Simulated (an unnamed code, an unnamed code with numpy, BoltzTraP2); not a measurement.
# TiO2 (Anatase): Seebeck coefficient, 600 K against p-type doping, fitted and tested on a withheld row

System: TiO2 (Anatase), 2 Ti and 4 O in the cell, space group I4_1/amd. Cell as run: a = 5.458, b = 5.458, c = 5.458 Å, angles 139.4, 139.4, 58.7°, 6 atoms. From the study “Carriers in TiO2 (Anatase)”.

Method: DFT PBEsol, scalar-relativistic, plane waves, PAW (unnamed code). Settings shared by all rows: cutoff 420 eV, Gaussian occupations. Semilocal functionals usually give gaps that are too small, and light masses that are too light along with them. The cell is held at the given size, where this functional leaves a pressure of -1.0 GPa; gaps, masses and elastic constants belong to that cell.

Boltzmann transport in rigid bands with a constant relaxation time, without phonon drag. Mean of the diagonal.

The table, with one value held back:

```tsv
p-type doping (cm⁻³)	Seebeck coefficient, 600 K (μV/K)
1.000e17	981.4
1.000e18	?
3.000e18	688.4
1.000e19	584.8
3.000e19	490.6
1.000e20	388.2
3.000e20	297.3
1.000e21	204.7
```

Q: What Seebeck coefficient, 600 K should the row at p-type doping = 1.000e18 cm⁻³ hold? Fit a suitable law to the other rows.

**Law.** For a non-degenerate semiconductor the Seebeck coefficient moves by (k/e) ln 10 = 198 μV/K for each decade of carriers, a straight line in log10 n. Only rows with |S| over 200 μV/K (a picked bound, near the onset of degeneracy) and past any maximum of |S| are used. In symbols, S = c0 + c1 log10 n, with Seebeck coefficient, 600 K in μV/K.

**Fit.** Least squares on 7 rows: the means are 19.3473 for log10 n and 519.343 for the value; the sums about the means are Sxx = 10.8383 and Sxy = -2114.63. So c1 = Sxy/Sxx = -195.106 and c0 = 519.343 − c1 × 19.3473 = 4294.12.

```tsv
p-type doping (cm⁻³)	log10 n	computed	fit	computed − fit
1.000e17	17	981.4	977.32	4.08
3.000e18	18.477	688.4	689.15	-0.75
1.000e19	19	584.8	587.11	-2.31
3.000e19	19.477	490.6	494.04	-3.44
1.000e20	20	388.2	392.00	-3.80
3.000e20	20.477	297.3	298.93	-1.63
1.000e21	21	204.7	196.89	7.81
```

The slope is -195 μV/K a decade, 98 % of the non-degenerate 198.

**Prediction.** At p-type doping = 1.000e18 cm⁻³, log10 n = 18, so the law predicts 782.21 μV/K. The computed value is 783.0 μV/K, 0.79 above the prediction (0.1 % of it). The row lies between fitted rows, so this is an interpolation. The miss is smaller than the rms residual of the fit, 4.01.

Measured cost of this study's runs, whether or not they are used above (unnamed code, PBEsol, TiO2, 6 atoms, cutoff 420 eV), all on 4 threads of Arm Neoverse V2, shared host:

| run | k-mesh | dense mesh | runs | wall time |
| --- | --- | --- | --- | --- |
| SCF | 6×6×6 | – | 1 | 1.4 s |
| relaxation of atoms | 10×10×10 | – | 1 | 8.1 s |
| SCF, dense-mesh levels and bands, from a saved state | 10×10×10 | 16×16×16 | 1 | 10 s |
| SCF and states at listed k-points, from a saved state | 10×10×10 | – | 2 | 2.6 to 5.6 s each |

[Launcher and loader lines and one remark on files are left out of these logs.]

[Logs are printed without paths, hosts, clocks, repeated set-up lines and the standing remarks that a program may print on its own settings, such as how far it seeks lower states.]

[Hosts, paths, dates, database ids (printed as entryN), source tags and the programs' standing remarks are cut or masked in the printed files.]
